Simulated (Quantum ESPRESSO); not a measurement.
# Collinear magnetic orders of PrCd with Quantum ESPRESSO

Aim: find out which collinear order of PrCd costs least.

Method: PBE with U = 6 eV on Pr f (atomic projectors); plane waves with SSSP 1.3 efficiency PBE potentials, no spin-orbit coupling, in Quantum ESPRESSO 7.5.

### 1. Starting point

It takes space group P4/mmm (No. 123, tetragonal). Conventional cell: a = 3.770 Å, b = 3.770 Å, c = 3.900 Å, α = 90.00°, β = 90.00°, γ = 90.00°. Nearest to Pr lie 8 Cd at 3.30 Å. Nearest to Cd lie 8 Pr at 3.30 Å. Farther neighbours are not listed.

The cell comes from the Crystallography Open Database.

### 2. Run 1, typed as ferro +

The signs are those of the starting moments on the seeded atoms, the atoms that are given a moment.

Input file pw.in:

```
&CONTROL
  calculation = 'scf'
  prefix = 'pwscf'
  outdir = './tmp'
  pseudo_dir = './pseudo'
  disk_io = 'nowf'
  tprnfor = .true.
  tstress = .true.
/
&SYSTEM
  ibrav = 0
  nat = 2
  ntyp = 2
  ecutwfc = 60
  ecutrho = 480
  nbnd = 20
  occupations = 'smearing'
  smearing = 'fd'
  degauss = 0.00734986
  nspin = 2
  starting_magnetization(1) = 0.1538
  starting_magnetization(2) = 0
/
&ELECTRONS
  conv_thr = 4d-09
  electron_maxstep = 150
  mixing_beta = 0.3
/
ATOMIC_SPECIES
Pr    140.9077 Pr.paw.z_13.atompaw.wentzcovitch.v1.2.upf
Cd    112.4140 Cd.pbe-dn-rrkjus_psl.0.3.1.UPF
CELL_PARAMETERS angstrom
   3.7700000000    0.0000000000    0.0000000000
   0.0000000000    3.7700000000    0.0000000000
   0.0000000000    0.0000000000    3.9000000000
ATOMIC_POSITIONS crystal
Pr      0.5000000000    0.5000000000    0.5000000000
Cd      0.0000000000    0.0000000000    0.0000000000
K_POINTS automatic
8 8 8 0 0 0
HUBBARD {atomic}
U Pr-4f 6.0000
```

On the command line:

```console
$ OMP_NUM_THREADS=1 mpirun -n 4 pw.x -nk 4 -in pw.in > pw.out
```

Output:

```text
Program PWSCF v.7.5 starts

     file Pr.paw.z_13.atompaw.wentzcovitch.v1.2.upf: wavefunction(s)  6S 0P 5D 0D 0F renormalized
     file Cd.pbe-dn-rrkjus_psl.0.3.1.UPF: wavefunction(s)  4D renormalized
     Message from routine setup:
     using ibrav=0 with symmetry is DISCOURAGED, use correct ibrav instead

     K-points division:     npool     =       4
     Subspace diagonalization in iterative solution of the eigenvalue problem:

     G-vector sticks info
     --------------------
     sticks:   dense  smooth     PW     G-vecs:    dense   smooth      PW
     Sum        1941     973    293                66479    23537    3871

     Using Slab Decomposition

     bravais-lattice index     =            0
     lattice parameter (alat)  =       7.1243  a.u.
     unit-cell volume          =     374.0623 (a.u.)^3
     number of atoms/cell      =            2
     number of atomic types    =            2
     number of electrons       =        25.00
     number of Kohn-Sham states=           20
     kinetic-energy cutoff     =      60.0000  Ry
     charge density cutoff     =     480.0000  Ry
     scf convergence threshold =      4.0E-09
     mixing beta               =       0.3000
     number of iterations used =            8  plain     mixing
     Exchange-correlation= PBE
                           (   1   4   3   4   0   0   0)
     Hubbard projectors: atomic
     Hubbard parameters of DFT+U (Dudarev formulation) in eV:
     U(Pr-4f) =  6.0000

     Internal variables: lda_plus_u =T, lda_plus_u_kind = 0

     Internal variables: orbital_resolved =F, hub_pot_fix =F, apply_U = F

     celldm(1)=   7.124267  celldm(2)=   0.000000  celldm(3)=   0.000000
     celldm(4)=   0.000000  celldm(5)=   0.000000  celldm(6)=   0.000000

     crystal axes: (cart. coord. in units of alat)
               a(1) = (   1.000000   0.000000   0.000000 )
               a(2) = (   0.000000   1.000000   0.000000 )
               a(3) = (   0.000000   0.000000   1.034483 )

     reciprocal axes: (cart. coord. in units 2 pi/alat)
               b(1) = (  1.000000  0.000000  0.000000 )
               b(2) = (  0.000000  1.000000  0.000000 )
               b(3) = (  0.000000  0.000000  0.966667 )

     PseudoPot. # 1 for Pr read from file:
     Pr.paw.z_13.atompaw.wentzcovitch.v1.2.upf
     Pseudo is Projector augmented-wave + core cor, Zval = 13.0
     Generated using ATOMPAW code
     Shape of augmentation charge: BESSEL
     Using radial grid of 1103 points,  8 beta functions with:
                l(1) =   0
                l(2) =   0
                l(3) =   1
                l(4) =   1
                l(5) =   2
                l(6) =   2
                l(7) =   3
                l(8) =   3
     Q(r) pseudized with 0 coefficients

     PseudoPot. # 2 for Cd read from file:
     Cd.pbe-dn-rrkjus_psl.0.3.1.UPF
     Pseudo is Ultrasoft + core correction, Zval = 12.0
     Generated using "atomic" code by A. Dal Corso  v.5.0.99 svn rev. 10869
     Using radial grid of 1239 points,  6 beta functions with:
                l(1) =   0
                l(2) =   0
                l(3) =   1
                l(4) =   1
                l(5) =   2
                l(6) =   2
     Q(r) pseudized with 0 coefficients

     atomic species   valence    mass     pseudopotential
     Pr               13.00   140.90770     Pr( 1.00)
     Cd               12.00   112.41400     Cd( 1.00)

     Starting magnetic structure
     atomic species   magnetization
     Pr              0.154
     Cd              0.000

     16 Sym. Ops., with inversion, found

   Cartesian axes

     site n.     atom                  positions (alat units)
         1        Pr     tau(   1) = (   0.5000000   0.5000000   0.5172414  )
         2        Cd     tau(   2) = (   0.0000000   0.0000000   0.0000000  )

     number of k points=    75  Fermi-Dirac smearing, width (Ry)=  0.0073
                       cart. coord. in units 2pi/alat
        k(    1) = (   0.0000000   0.0000000   0.0000000), wk =   0.0019531
        k(    2) = (   0.0000000   0.0000000   0.1208333), wk =   0.0039062
        k(    3) = (   0.0000000   0.0000000   0.2416667), wk =   0.0039062
        k(    4) = (   0.0000000   0.0000000   0.3625000), wk =   0.0039062
        k(    5) = (   0.0000000   0.0000000  -0.4833333), wk =   0.0019531
        [... 70 further k-points ...]

     Dense  grid:    66479 G-vectors     FFT dimensions: (  50,  50,  54)

     Smooth grid:    23537 G-vectors     FFT dimensions: (  36,  36,  40)

     Generating pointlists ...
     new r_m :   0.3614 (alat units)  2.5746 (a.u.) for type    1
     new r_m :   0.3614 (alat units)  2.5746 (a.u.) for type    2

     Initial potential from superposition of free atoms

     starting charge      24.9877, renormalised to      25.0000

     STARTING HUBBARD OCCUPATIONS:

     =================== HUBBARD OCCUPATIONS ===================
     ------------------------ ATOM    1 ------------------------
     Tr[ns(  1)] (up, down, total) =   2.00000  0.00000  2.00000
     Atomic magnetic moment for atom   1 =   2.00000
     [... lines left out ...]
     Number of occupied Hubbard levels =    2.0000

     Atomic wfc used for Hubbard projectors are NOT orthogonalized

     Starting wfcs are   41 randomized atomic wfcs
     Checking if some PAW data can be deallocated...

     Self-consistent Calculation

     iteration #  1     ecut=    60.00 Ry     beta= 0.30
     Davidson diagonalization with overlap
     ethr =  1.00E-02,  avg # of iterations =  1.5

     =================== HUBBARD OCCUPATIONS ===================
     ------------------------ ATOM    1 ------------------------
     Tr[ns(  1)] (up, down, total) =   0.87410  0.02964  0.90375
     Atomic magnetic moment for atom   1 =   0.84446
     [... lines left out ...]
     Number of occupied Hubbard levels =    0.9037

     total energy              =    -629.96038939 Ry
     estimated scf accuracy    <       0.66530770 Ry

     total magnetization       =     1.24 Bohr mag/cell
     absolute magnetization    =     1.25 Bohr mag/cell

     iteration #  2     ecut=    60.00 Ry     beta= 0.30
     Davidson diagonalization with overlap
     ethr =  2.66E-03,  avg # of iterations =  3.6

     total energy              =    -629.99625041 Ry
     estimated scf accuracy    <       6.56809508 Ry

     total magnetization       =     5.07 Bohr mag/cell
     absolute magnetization    =     5.08 Bohr mag/cell

     iteration #  3     ecut=    60.00 Ry     beta= 0.30
     Davidson diagonalization with overlap
     ethr =  2.66E-03,  avg # of iterations =  1.5

     total energy              =    -630.28111527 Ry
     estimated scf accuracy    <       0.30143443 Ry

     total magnetization       =     2.77 Bohr mag/cell
     absolute magnetization    =     2.77 Bohr mag/cell

     [... further iterations left out ...]

     iteration # 63     ecut=    60.00 Ry     beta= 0.30
     Davidson diagonalization with overlap
     ethr =  2.13E-11,  avg # of iterations =  1.0

     total energy              =    -630.33729603 Ry
     estimated scf accuracy    <          8.0E-09 Ry

     total magnetization       =     2.83 Bohr mag/cell
     absolute magnetization    =     2.83 Bohr mag/cell

     iteration # 64     ecut=    60.00 Ry     beta= 0.30
     Davidson diagonalization with overlap
     ethr =  2.13E-11,  avg # of iterations =  1.7

     total energy              =    -630.33729603 Ry
     estimated scf accuracy    <          6.8E-09 Ry

     total magnetization       =     2.83 Bohr mag/cell
     absolute magnetization    =     2.83 Bohr mag/cell

     iteration # 65     ecut=    60.00 Ry     beta= 0.30
     Davidson diagonalization with overlap
     ethr =  2.13E-11,  avg # of iterations =  2.0

     total energy              =    -630.33729603 Ry
     estimated scf accuracy    <       0.00000002 Ry

     total magnetization       =     2.83 Bohr mag/cell
     absolute magnetization    =     2.83 Bohr mag/cell

     iteration # 66     ecut=    60.00 Ry     beta= 0.30
     Davidson diagonalization with overlap
     ethr =  2.13E-11,  avg # of iterations =  2.9

     Magnetic moment per site  (integrated on atomic sphere of radius R)
     atom   1 (R=0.361)  charge= 10.8370  magn=  2.4190
     atom   2 (R=0.361)  charge= 11.2261  magn=  0.0580

     End of self-consistent calculation

     =================== HUBBARD OCCUPATIONS ===================
     ------------------------ ATOM    1 ------------------------
     Tr[ns(  1)] (up, down, total) =   2.26357  0.01781  2.28138
     Atomic magnetic moment for atom   1 =   2.24576
     [... lines left out ...]
     Number of occupied Hubbard levels =    2.2814

     Number of k-points >= 100: set verbosity='high' to print the bands.

     the Fermi energy is    11.6608 ev

!    total energy              =    -630.33729606 Ry
     estimated scf accuracy    <          3.3E-09 Ry
     smearing contrib. (-TS)   =      -0.02507849 Ry
     internal energy E=F+TS    =    -630.31221757 Ry

     The total energy is F=E-TS. E is the sum of the following terms:
     one-electron contribution =     -42.30919484 Ry
     hartree contribution      =      44.19791722 Ry
     xc contribution           =     -55.02478234 Ry
     ewald contribution        =    -157.97649941 Ry
     Hubbard energy            =       0.27841323 Ry
     one-center paw contrib.   =    -419.47807143 Ry

     total magnetization       =     2.83 Bohr mag/cell
     absolute magnetization    =     2.83 Bohr mag/cell

     convergence has been achieved in  66 iterations

     Forces acting on atoms (cartesian axes, Ry/au):

     atom    1 type  1   force =     0.00000000    0.00000000    0.00000000
     atom    2 type  2   force =     0.00000000    0.00000000    0.00000000

     Total force =     0.000000     Total SCF correction =     0.000000

     Computing stress (Cartesian axis) and pressure

          total   stress  (Ry/bohr**3)                   (kbar)     P=       32.60
   0.00020403   0.00000000   0.00000000           30.01        0.00        0.00
   0.00000000   0.00020403   0.00000000            0.00       30.01        0.00
   0.00000000   0.00000000   0.00025669            0.00        0.00       37.76

=------------------------------------------------------------------------------=
   JOB DONE.
=------------------------------------------------------------------------------=
```

It took 4.1 min on 4 MPI ranks of Arm Neoverse V2, shared host; peak memory 1.2 GiB; 16 min of CPU time.

Spin moment in the atom's sphere by atom:

```tsv
atom	spin moment in the atom's sphere (μB)
Pr1	2.42
Cd2	0.06
```

Read from the output:

```
smearing term TS       : 0.3412 eV
pressure               : 3.260 GPa
magnetization          : 2.829 μB
absolute magnetization : 2.83 μB
final state            : ferromagnetic
```

### 3. Start 2: antiferro q=(1/2,1/2,0) +−

This order needs a doubled cell of 4 atoms. The wavevector q is in fractions of the reciprocal vectors of the crystal's primitive cell, as the cells of these inputs are built from it; moments change sign between cells as cos(2π q·R).

Input file pw.in:

```
&CONTROL
  calculation = 'scf'
  prefix = 'pwscf'
  outdir = './tmp'
  pseudo_dir = './pseudo'
  disk_io = 'nowf'
  tprnfor = .true.
  tstress = .true.
/
&SYSTEM
  ibrav = 0
  nat = 4
  ntyp = 3
  ecutwfc = 60
  ecutrho = 480
  nbnd = 34
  occupations = 'smearing'
  smearing = 'fd'
  degauss = 0.00734986
  nspin = 2
  starting_magnetization(1) = 0.1538
  starting_magnetization(2) = -0.1538
  starting_magnetization(3) = 0
/
&ELECTRONS
  conv_thr = 8d-09
  electron_maxstep = 150
  mixing_beta = 0.3
/
ATOMIC_SPECIES
Pr1   140.9077 Pr.paw.z_13.atompaw.wentzcovitch.v1.2.upf
Pr2   140.9077 Pr.paw.z_13.atompaw.wentzcovitch.v1.2.upf
Cd    112.4140 Cd.pbe-dn-rrkjus_psl.0.3.1.UPF
CELL_PARAMETERS angstrom
   7.5400000000    0.0000000000    0.0000000000
   3.7700000000    3.7700000000    0.0000000000
   0.0000000000    0.0000000000    3.9000000000
ATOMIC_POSITIONS crystal
Pr1     0.0000000000    0.5000000000    0.5000000000
Pr2     0.5000000000    0.5000000000    0.5000000000
Cd      0.0000000000    0.0000000000    0.0000000000
Cd      0.5000000000    0.0000000000    0.0000000000
K_POINTS automatic
4 8 8 0 0 0
HUBBARD {atomic}
U Pr1-4f 6.0000
U Pr2-4f 6.0000
```

Output:

```text
     [... lines left out ...]
Program PWSCF v.7.5 starts
     [... lines left out ...]
     number of atoms/cell      =            4
     [... lines left out ...]
     number of electrons       =        50.00
     number of Kohn-Sham states=           34
     kinetic-energy cutoff     =      60.0000  Ry
     charge density cutoff     =     480.0000  Ry
     scf convergence threshold =      8.0E-09
     [... lines left out ...]
     16 Sym. Ops., with inversion, found ( 8 have fractional translation)
     [... lines left out ...]
     number of k points=    45  Fermi-Dirac smearing, width (Ry)=  0.0073
     [... lines left out ...]
     iteration # 70     ecut=    60.00 Ry     beta= 0.30
     [... lines left out ...]
[key lines of the parts left out:]
total energy              =   -1261.10044628 Ry
total magnetization       =     0.94 Bohr mag/cell
```

The job ended after 13 min (4 MPI ranks; peak memory 2.2 GiB).

Residual by cycle:

cycle, log10 residual and a bar from the least value:
```
        1        1.3 ############################
        7        1.6 ##############################
       13        1.2 ############################
       20        1.7 ##############################
       26        1.0 ##########################
       32        1.6 ##############################
       38        1.0 ##########################
       44        0.4 #######################
       50        0.4 #######################
       57        0.5 #######################
       63       -1.7 ###########
       69       -3.7
```

The run was cut off at its time limit.

After 69 cycles the residual stands at 2.1e-4.

### 4. Start 3: antiferro q=(0,1/2,0) +−

The cell is doubled to 4 atoms to hold this order.

pw.in, as its differences from that of step 3:

```diff
@@ -34,12 +34,12 @@
 CELL_PARAMETERS angstrom
-   7.5400000000    0.0000000000    0.0000000000
-   3.7700000000    3.7700000000    0.0000000000
+   3.7700000000    0.0000000000    0.0000000000
+   0.0000000000    7.5400000000    0.0000000000
    0.0000000000    0.0000000000    3.9000000000
 ATOMIC_POSITIONS crystal
-Pr1     0.0000000000    0.5000000000    0.5000000000
-Pr2     0.5000000000    0.5000000000    0.5000000000
+Pr1     0.5000000000    0.2500000000    0.5000000000
+Pr2     0.5000000000    0.7500000000    0.5000000000
 Cd      0.0000000000    0.0000000000    0.0000000000
-Cd      0.5000000000    0.0000000000    0.0000000000
+Cd      0.0000000000    0.5000000000    0.0000000000
 K_POINTS automatic
-4 8 8 0 0 0
+8 4 8 0 0 0
 HUBBARD {atomic}
```

Output:

```text
     [... lines left out ...]
Program PWSCF v.7.5 starts
     [... lines left out ...]
     number of atoms/cell      =            4
     [... lines left out ...]
     number of electrons       =        50.00
     number of Kohn-Sham states=           34
     kinetic-energy cutoff     =      60.0000  Ry
     charge density cutoff     =     480.0000  Ry
     scf convergence threshold =      8.0E-09
     [... lines left out ...]
      8 Sym. Ops., with inversion, found ( 4 have fractional translation)
     [... lines left out ...]
     number of k points=    75  Fermi-Dirac smearing, width (Ry)=  0.0073
     [... lines left out ...]
     iteration # 64     ecut=    60.00 Ry     beta= 0.30
     [... lines left out ...]
[key lines of the parts left out:]
total energy              =   -1261.13904501 Ry
total magnetization       =     0.21 Bohr mag/cell
```

The job ended after 14 min (4 MPI ranks; peak memory 2.4 GiB).

Residual by cycle:

cycle, log10 residual and a bar from the least value:
```
        1        1.3 ######################
        7        1.7 ############################
       12        1.9 ##############################
       18        1.5 ########################
       24        1.2 #####################
       29        0.5 ##########
       35       -0.2 
       40        0.2 ######
       46        0.2 ######
       52        0.1 ####
       57        0.3 #######
       63       -0.1 #
```

The run was cut off at its time limit.

After 63 cycles the residual stands at 0.72.

[end of part 1 of 2]

[Logs and program files are shortened in this print: banners, set-up blocks, solver, clock and traceback lines can be left out without a mark of their own.]

[Logs are printed without paths, hosts, clocks, repeated set-up lines and the standing remarks that a program may print on its own settings, such as how far it seeks lower states.]

[Hosts, paths, dates, database ids (printed as entryN), source tags and the programs' standing remarks are cut or masked in the printed files.]

[Where a cell is said to come from a database of computed structures, the database is the Materials Project.]
